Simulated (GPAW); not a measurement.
# CdHOF (model structure): what the settings do to the optical spectrum, part 2 of 2

Settings are changed, step by step, from a base run on CdHOF (model structure). The structure is a model built here, which may or may not match a known phase. The cell given below was relaxed beforehand with the unnamed code.

GPAW 26.7.0; DFT, RPBE, plane-wave PAW (GPAW data sets), scalar-relativistic, RPA, optical limit.

So far. Step 4 (Broadening, 0.3 eV): The static polarisability goes from 0.601 to 0.600 Å. Step 5 (Scissors of 1 eV): The static polarisability goes from 0.601 to 0.525 Å.

### Step 6. Local-field cutoff, 130 eV (continued)

The Im polarisability per area has structure finer than the step of the table below, so its rows give means over 0.2 eV, whole bins alone (the curve runs from 0 to 5.56 eV). Peaks (eV: height): base run 4.65: 0.0257, 5.03: 0.0357, 5.37: 0.0449; local-field cutoff, 130 eV 4.65: 0.0244, 5.03: 0.0346, 5.37: 0.0436.

The runs together. The Im polarisability per area by photon energy; means over each step:

```
photon energy (eV)  base run (Å)  local-field cutoff, 130 eV (Å)
               0.2        2.3e-5                          2.3e-5
               0.4        4.6e-5                          4.5e-5
               0.6        6.9e-5                          6.9e-5
               0.8        9.3e-5                          9.2e-5
               1.0        1.2e-4                          1.2e-4
               1.2        1.4e-4                          1.4e-4
               1.4        1.7e-4                          1.7e-4
               1.6        2.0e-4                          2.0e-4
               1.8        2.3e-4                          2.3e-4
               2.0        2.6e-4                          2.6e-4
               2.2        2.9e-4                          2.9e-4
               2.4        3.3e-4                          3.3e-4
               2.6        3.8e-4                          3.7e-4
               2.8        4.3e-4                          4.2e-4
               3.0        4.9e-4                          4.8e-4
               3.2        5.7e-4                          5.5e-4
               3.4        6.6e-4                          6.5e-4
               3.6        7.6e-4                          7.5e-4
               3.8        9.5e-4                          9.2e-4
               4.0       0.00125                         0.00121
               4.2       0.00216                         0.00207
               4.4       0.00565                         0.00535
               4.6        0.0179                          0.0169
               4.8        0.0190                          0.0182
               5.0        0.0320                          0.0309
               5.2        0.0235                          0.0228
               5.4        0.0384                          0.0375
```

### Step 7. Tetrahedron sum

Tetrahedron integration interpolates energies linearly between mesh points.

Input file df.py:

```python
from gpaw.response.df import DielectricFunction

df = DielectricFunction('full.gpw', frequencies={'type': 'nonlinear', 'domega0': 0.03, 'omega2': 8},
                        ecut=80,
                        eta=0.05,
                        nbands=29,
                        truncation='2D',
                        integrationmode='tetrahedron integration',
                        txt='df.txt')
for direction in ['x']:
    df.get_polarizability(xc='RPA', direction=direction, filename=f'df_{direction}.csv')
```

On the command line:

```bash
$ OMP_NUM_THREADS=1 python df.py
```

Numbers of over 12 decimals in the logs are rounded to 6 here.

Output:

```text
Using integrator: TetrahedronIntegrator
NonLinearFrequencyDescriptor(from 0.000 to 38.307 eV, 429 points)
Nonperiodic BCs:  [False False  True]
Using integrator: TetrahedronIntegrator
NonLinearFrequencyDescriptor(from 0.000 to 38.307 eV, 429 points)
Nonperiodic BCs:  [False False  True]

Calculating chi0 body with:
    Ground state adapter containing:
    Number of spins: 1
    Number of kpoints: 324
    Number of irreducible kpoints: 91
    Number of completely occupied states: 13
    Number of partially occupied states: 13

    Linear response parametrization:
[...]
91 groups of equivalent kpoints. 71.913580% reduction.

Calculating chi0 optical extensions with:
    Ground state adapter containing:
    Number of spins: 1
    Number of kpoints: 324
    Number of irreducible kpoints: 91
    Number of completely occupied states: 13
    Number of partially occupied states: 13

    Linear response parametrization:
    Number of frequency points: 429
    Planewave cutoff: 80.0
    Number of bands: 29
    Number of planewaves: 371
    Broadening (eta): 0.05
Integrating chi0 head and wings.

Symmetries of q_c:
    Direct symmetries (Uq -> q): 2
    Indirect symmetries (TUq -> q): 2
In total 4 allowed symmetries.

91 groups of equivalent kpoints. 71.913580% reduction.
```

Numbers from this step:

| Quantity | Value |
| --- | --- |
| static polarisability along x | 0.5220 Å |

The tetrahedron sum gives smoother curves; where it departs from the point sum, at least one of the two isn't converged on this mesh.

The absorbance of the free sheet has structure finer than the step of the table below, so its rows give means over 0.2 eV, whole bins alone (the curve runs from 0 to 5.56 eV). Peaks (eV: height): base run 3.47: 0.927, 3.94: 1.03, 4.38: 2.31, 4.93: 2.91, 5.47: 2.43.

The runs together. Absorbance of the free sheet against photon energy; means over each step:

| photon energy (eV) | base run (%) | tetrahedron sum (%) |
| --- | --- | --- |
| 0.4 | 1.8e-4 | 1.2e-4 |
| 0.6 | 4.1e-4 | 2.8e-4 |
| 0.8 | 7.6e-4 | 5.1e-4 |
| 1.0 | 0.00124 | 8.2e-4 |
| 1.2 | 0.00189 | 0.00123 |
| 1.4 | 0.00277 | 0.00176 |
| 1.6 | 0.00398 | 0.00246 |
| 1.8 | 0.00572 | 0.00340 |
| 2.0 | 0.00833 | 0.00467 |
| 2.2 | 0.0127 | 0.00652 |
| 2.4 | 0.0216 | 0.00942 |
| 2.6 | 0.0521 | 0.0149 |
| 2.8 | 0.320 | 0.0321 |
| 3.0 | 0.594 | 0.157 |
| 3.2 | 0.664 | 0.350 |
| 3.4 | 0.669 | 0.438 |
| 3.6 | 0.582 | 0.483 |
| 3.8 | 0.645 | 0.521 |
| 4.0 | 0.775 | 0.550 |
| 4.2 | 0.889 | 0.602 |
| 4.4 | 1.99 | 0.842 |
| 4.6 | 1.85 | 1.22 |
| 4.8 | 1.43 | 1.38 |
| 5.0 | 2.21 | 1.44 |
| 5.2 | 1.20 | 1.48 |
| 5.4 | 1.94 | 1.49 |

The static polarisability goes from 0.601 to 0.522 Å.

### Step 8. Runs side by side

Missteps, static runs and runs along another axis are left out of this table.

The series side by side:

```
no.                       run  static polarisability along x (Å)
  1  dielectric function, RPA                             0.6012
  2        broadening, 0.3 eV                             0.5997
  3          scissors of 1 eV                             0.5254
  4           tetrahedron sum                             0.5220
```

### Step 9. What came out

- static polarisability along x: 0.601 Å

What this shows: The static polarisability moves most in “tetrahedron sum” (-13 %) and “scissors of 1 eV” (-13 %). It changes by under 1 % in “broadening, 0.3 eV”. On the mesh the gap is 2.80 eV and the least direct gap 2.80 eV. Across the runs of step 8 the static polarisability along x runs from 0.522 Å (tetrahedron sum) to 0.601 Å (dielectric function, RPA). Excitons and phonon-assisted transitions are missing; RPBE gaps are as a rule too small, which pulls the onset down and the polarisability up. The curves end at 6 eV, about where the summed bands run out. GPAW gives the polarisability directly, with the Coulomb interaction cut off across the sheet. In this version of GPAW the matrix elements of the optical limit are incomplete, which can lower ε − 1 by up to a tenth where first-row anions or d states rule, and shift it by more in d metals. In the base run the sum runs over mesh points 0.11 Å⁻¹ apart with no interpolation, so peaks are partly noise of the mesh and static values carry its error. Besides steps told in other documents, this task had 1 run with a known fault of program or setting; those not told in a step above aren't shown.

[Machine, clock and banner lines and Python warnings are left out of the logs.]

[Logs are printed without paths, hosts, clocks, repeated set-up lines and the standing remarks that a program may print on its own settings, such as how far it seeks lower states.]

[Hosts, paths, dates, database ids (printed as entryN), source tags and the programs' standing remarks are cut or masked in the printed files.]
